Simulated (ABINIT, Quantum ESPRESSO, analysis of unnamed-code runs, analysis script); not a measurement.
Computed results, one entry a study.

## V_H in MgH2 (P4_2/mnm): levels and formation energies (Quantum ESPRESSO)

The cell holds 71 atoms: 24 Mg and 47 H. Cell: a = 8.950 Å, b = 8.950 Å, c = 9.023 Å, α = 90.0°, β = 90.0°, γ = 90.0°. It derives from MgH2 (space group P4_2/mnm). Nearest the centre at fractional (0.402, 0.598, 0.500): Mg25 at 1.91 Å, Mg61 at 1.96 Å, Mg67 at 1.97 Å, H47 at 2.46 Å, H32 at 2.73 Å, H28 at 2.73 Å, H34 at 2.73 Å, H27 at 2.73 Å.

* method: Quantum ESPRESSO plane-wave DFT, PBEsol, GBRV 1.5 PBEsol potentials; relaxation of all atoms of a defect supercell (and 2 further levels or steps)
* program: Quantum ESPRESSO 7.5 and analysis script
* settings of one run: k points one point (1/4, 1/4, 1/4), cutoff 544.228 eV, 148 bands, potential files Mg: mg_pbesol_v1.4.uspp.F.UPF, H: h_pbesol_v1.4.uspp.F.UPF, valence Mg: 10.0, H: 1.0 e, potential kinds Mg: us, H: us, pp set GBRV 1.5 PBEsol, ecut scale 0.9, cell from relaxed with Quantum ESPRESSO at this level in an earlier run
* cost: 3 runs, 26 min in all on 8 MPI ranks of Arm Neoverse V1, shared host (the runs of this entry)
* notes: The program’s warnings: the system is metallic, specify occupations. Keep in mind: one k-point off the zone centre stands for the whole zone; periodic copies of the defect are only 9.0 Å apart; PBEsol makes the gap too small and tends to spread out bound carriers.
* gap of the host: 3.52 eV
* level (plus 1/0): 2.45 eV above the valence top
* level (0/minus 1): 2.89 eV above the valence top
* formation energy at charge plus 1, Fermi level at the valence top, the exchanged atoms from their elements: -1.08 eV
* formation energy at charge 0, Fermi level at the valence top, the exchanged atoms from their elements: 1.38 eV
* formation energy at charge minus 1, Fermi level at the valence top, the exchanged atoms from their elements: 4.26 eV

With Quantum ESPRESSO, V_H has (+1/0) at 2.45 and (0/−1) at 2.89 eV above the valence top, in a gap of 3.52 eV (charges −1 to +1 were run). The largest correction, 0.184 eV at charge −1, is 0.210 eV from the point charge and -0.026 eV from the shift.

[Hosts, paths, dates, database ids (printed as entryN), source tags and the programs' standing remarks are cut or masked in the printed files.]
